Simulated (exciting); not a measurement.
**SiO2: the O K edge from the Bethe–Salpeter equation**

How far do the exchange and direct terms reshape the O K edge of SiO2?

Method: X-ray absorption, core-level Bethe-Salpeter equation, exchange and statically screened direct term, Tamm-Dancoff, all-electron LAPW+lo LDA, in exciting sodium.

## 1. Set-up

The structure is orthorhombic, space group Pbcn (No. 60). The conventional cell has a = 4.097 Å, b = 5.046 Å, c = 4.495 Å, α = 90.00°, β = 90.00°, γ = 90.00°. Nearest to Si lie 6 O at 1.74 to 1.85 Å. Nearest to O lie 3 Si at 1.74 to 1.85 Å. Farther neighbours and most contacts between anions are not listed.

As a file:

```
Si O
1.0
     4.09700    0.00000    0.00000
     0.00000    5.04620    0.00000
     0.00000    0.00000    4.49460
Si O
4 8
Direct
  0.50000 0.65220 0.25000
  0.00000 0.84780 0.75000
  0.50000 0.34780 0.75000
  0.00000 0.15220 0.25000
  0.73360 0.37550 0.41860
  0.76640 0.12450 0.91860
  0.23360 0.12450 0.58140
  0.26640 0.37550 0.08140
  0.26640 0.62450 0.58140
  0.23360 0.87550 0.08140
  0.76640 0.87550 0.41860
  0.73360 0.62450 0.91860
```

Differences between curves are given as r.m.s. difference over r.m.s. height.

## 2. Ground state

The species files are the program's own, with muffin-tin radii set in the input.

input.xml

```
<input>
  <title>SiO2</title>
  <structure speciespath="." autormt="false" epslat="1.0e-5">
    <crystal>
      <basevect>7.7422079312 0.0000000000 0.0000000000</basevect>
      <basevect>0.0000000000 9.5359359683 0.0000000000</basevect>
      <basevect>0.0000000000 0.0000000000 8.4935630382</basevect>
    </crystal>
    <species speciesfile="Si.xml" rmt="1.851">
      <atom coord="0.5000000000 0.6522000000 0.2500000000"/>
      <atom coord="0.0000000000 0.8478000000 0.7500000000"/>
      <atom coord="0.5000000000 0.3478000000 0.7500000000"/>
      <atom coord="0.0000000000 0.1522000000 0.2500000000"/>
    </species>
    <species speciesfile="O.xml" rmt="1.342">
      <atom coord="0.7336000000 0.3755000000 0.4186000000"/>
      <atom coord="0.7664000000 0.1245000000 0.9186000000"/>
      <atom coord="0.2336000000 0.1245000000 0.5814000000"/>
      <atom coord="0.2664000000 0.3755000000 0.0814000000"/>
      <atom coord="0.2664000000 0.6245000000 0.5814000000"/>
      <atom coord="0.2336000000 0.8755000000 0.0814000000"/>
      <atom coord="0.7664000000 0.8755000000 0.4186000000"/>
      <atom coord="0.7336000000 0.6245000000 0.9186000000"/>
    </species>
  </structure>
  <groundstate do="fromscratch" xctype="LDA_PW" ngridk="4 3 4" rgkmax="6.5" gmaxvr="14" nempty="8" swidth="0.001" maxscl="100" epsengy="1e-5"/>
</input>
```

Launch:

```
> OMP_NUM_THREADS=1 mpirun -n 2 exciting
```

The program printed:

```text
EXCITING SODIUM started
********************************************************************************
* Ground-state run starting from atomic densities                              *
********************************************************************************
+ Starting initialization                                                      +
 Lattice vectors (cartesian) :
      7.7422079312      0.0000000000      0.0000000000
      0.0000000000      9.5359359683      0.0000000000
      0.0000000000      0.0000000000      8.4935630382
 Reciprocal lattice vectors (cartesian) :
      0.8115495428      0.0000000000      0.0000000000
      0.0000000000      0.6588955010      0.0000000000
      0.0000000000      0.0000000000      0.7397584829
 Unit cell volume                           :     627.0729564899
 Brillouin zone volume                      :       0.3955683479
 Species :    1 (Si)
     parameters loaded from                 :    Si.xml
     name                                   :    silicon
     nuclear charge                         :     -14.00000000
     electronic charge                      :      14.00000000
     atomic mass                            :   51196.73454000
     muffin-tin radius                      :       1.85100000
     # of radial points in muffin-tin       :     300
     atomic positions (lattice) :
       1 :   0.00000000  0.00000000  0.00000000
       2 :   0.50000000  0.19560000  0.50000000
       3 :   0.00000000  0.69560000  0.50000000
       4 :   0.50000000  0.50000000  0.00000000
 Species :    2 (O)
     parameters loaded from                 :    O.xml
     name                                   :    oxygen
     nuclear charge                         :      -8.00000000
     electronic charge                      :       8.00000000
     atomic mass                            :   29165.12203000
     muffin-tin radius                      :       1.34200000
     # of radial points in muffin-tin       :     250
     atomic positions (lattice) :
       1 :   0.23360000  0.72330000  0.16860000
       2 :   0.26640000  0.47230000  0.66860000
       3 :   0.73360000  0.47230000  0.33140000
       4 :   0.76640000  0.72330000  0.83140000
       5 :   0.76640000  0.97230000  0.33140000
       6 :   0.73360000  0.22330000  0.83140000
       7 :   0.26640000  0.22330000  0.16860000
       8 :   0.23360000  0.97230000  0.66860000
 Total number of atoms per unit cell        :      12
 Spin treatment                             :    spin-unpolarised
 Number of Bravais lattice symmetries       :       8
 Number of crystal symmetries               :       8
 k-point grid                               :       4    3    4
 Total number of k-points                   :      18
 k-point set is reduced with crystal symmetries
 R^MT_min * |G+k|_max (rgkmax)              :       6.50000000
 Species with R^MT_min                      :       2 (O)
 Maximum |G+k| for APW functions            :       4.84351714
 Maximum |G| for potential and density      :      14.00000000
 G-vector grid sizes                        :      36    45    40
 Total number of G-vectors                  :   29093
 Maximum angular momentum used for
     APW functions                          :       8
     computing H and O matrix elements      :       8
     potential and density                  :       8
     inner part of muffin-tin               :       2
 Total nuclear charge                       :    -120.00000000
 Total electronic charge                    :     120.00000000
 Total core charge                          :      56.00000000
 Total valence charge                       :      64.00000000
 Number of empty states                     :       8
 Total number of valence states             :      41
 Maximum Hamiltonian size                   :    1268
 Maximum number of plane-waves              :    1220
 Total number of local-orbitals             :      48
 Exchange-correlation type                  :       3
     Perdew-Wang, Phys. Rev. B 45, 13244 (1992)
 Smearing scheme                            :    Gaussian
 Smearing width                             :       0.00100000
 Using multisecant Broyden potential mixing
+ Ending initialization                                                        +
********************************************************************************
* Groundstate module started                                                   *
********************************************************************************
 Output level for this task is set to normal
+ Self-consistent loop started                                                 +
 Density and potential initialised from atomic data
+ SCF iteration number :    1                                                  +
 Total energy                               :     -1763.84595200
 _______________________________________________________________
 Fermi energy                               :         0.34245857
 Kinetic energy                             :      1754.12672515
 Coulomb energy                             :     -3371.56988005
 Exchange energy                            :      -137.46046175
 Correlation energy                         :        -8.94233535
 DOS at Fermi energy (states/Ha/cell)       :         0.00000000
 Electron charges :
     core                                   :        56.00000000
     core leakage                           :         0.03453112
     valence                                :        64.00000000
     interstitial                           :        20.99535481
     charge in muffin-tin spheres :
                  atom     1    Si          :        11.23471754
                  atom     2    Si          :        11.23471754
                  atom     3    Si          :        11.23471754
                  atom     4    Si          :        11.23471754
                  atom     5     O          :         6.75822188
                  atom     6     O          :         6.75822188
                  atom     7     O          :         6.75822188
                  atom     8     O          :         6.75822188
                  atom     9     O          :         6.75822188
                  atom    10     O          :         6.75822188
                  atom    11     O          :         6.75822188
                  atom    12     O          :         6.75822188
     total charge in muffin-tins            :        99.00464519
     total charge                           :       120.00000000
 Estimated fundamental gap                  :         0.27248115
        valence-band maximum at    1      0.0000  0.0000  0.0000
     conduction-band minimum at    1      0.0000  0.0000  0.0000
[... further iterations ...]
| Convergence targets achieved. Performing final SCF iteration                 +
 Total energy                               :     -1755.27646025
 _______________________________________________________________
 Fermi energy                               :         0.39562232
 Kinetic energy                             :      1754.20151472
 Coulomb energy                             :     -3364.55813255
 Exchange energy                            :      -136.03557268
 Correlation energy                         :        -8.88426974
 DOS at Fermi energy (states/Ha/cell)       :         0.00000000
 Electron charges :
     core                                   :        56.00000000
     core leakage                           :         0.03197813
     valence                                :        64.00000000
     interstitial                           :        22.78946876
     charge in muffin-tin spheres :
                  atom     1    Si          :        11.50891820
                  atom     2    Si          :        11.50891820
                  atom     3    Si          :        11.50891820
                  atom     4    Si          :        11.50891820
                  atom     5     O          :         6.39685731
                  atom     6     O          :         6.39685731
                  atom     7     O          :         6.39685731
                  atom     8     O          :         6.39685731
                  atom     9     O          :         6.39685731
                  atom    10     O          :         6.39685731
                  atom    11     O          :         6.39685731
                  atom    12     O          :         6.39685731
     total charge in muffin-tins            :        97.21053124
     total charge                           :       120.00000000
 Estimated fundamental gap                  :         0.20461448
        valence-band maximum at    1      0.0000  0.0000  0.0000
     conduction-band minimum at    1      0.0000  0.0000  0.0000
+ Self-consistent loop stopped                                                 +
 STATE.OUT is written
********************************************************************************
* Groundstate module stopped                                                   *
********************************************************************************
 Total time spent (seconds)                 :       561.54
| EXCITING SODIUM stopped                                                      =
```

The job ended after 9.4 min (2 MPI ranks of Arm Neoverse V1, shared host).

The mesh shows a gap of 5.57 eV. Core levels (Dirac, from the valence top):

```tsv
atom	level	energy (eV)
Si	1s1/2	-1772.8
Si	2s1/2	-132.9
Si	2p1/2	-90.2
Si	2p3/2	-89.6
O	1s1/2	-500.7
```

## 3. A richer basis for the empty states

Each species file gets more local orbitals, built from u and its energy derivative at 0.15 Ha and u at 0.9 Ha.

input.xml is that of step 2.

SPECIES.xml, added lines

```
<lo l="L">  <!-- L = 0, 1, 2 -->
  <wf matchingOrder="0" trialEnergy="0.1500" searchE="false"/>
  <wf matchingOrder="1" trialEnergy="0.1500" searchE="false"/>
  <wf matchingOrder="0" trialEnergy="0.9000" searchE="false"/>
</lo>
```

Launch:

```
> OMP_NUM_THREADS=1 mpirun -n 2 exciting
```

The program printed:

```text
EXCITING SODIUM started
********************************************************************************
* Ground-state run starting from atomic densities                              *
********************************************************************************
+ Starting initialization                                                      +
[... lattice and species ...]
 Spin treatment                             :    spin-unpolarised
 Number of Bravais lattice symmetries       :       8
[...]
valence-band maximum at    1      0.0000  0.0000  0.0000
     conduction-band minimum at    1      0.0000  0.0000  0.0000
+ Self-consistent loop stopped                                                 +
 STATE.OUT is written
********************************************************************************
* Groundstate module stopped                                                   *
********************************************************************************
 Total time spent (seconds)                 :       612.18
| EXCITING SODIUM stopped                                                      =
[key lines of the parts left out:]
Total energy                               :     -1755.27933021
Fermi energy                               :         0.39615606
```

Elapsed: 10 min, on 2 MPI ranks.

Against the first ground state the total energy moves by -7 meV an atom and the gap by 0.00 eV.

(Continued in part 2 of 2.)

[Banner, clock and machine lines of the logs are left out without a mark of their own.]

[Logs are printed without paths, hosts, clocks, repeated set-up lines and the standing remarks that a program may print on its own settings, such as how far it seeks lower states.]

[Hosts, paths, dates, database ids (printed as entryN), source tags and the programs' standing remarks are cut or masked in the printed files.]
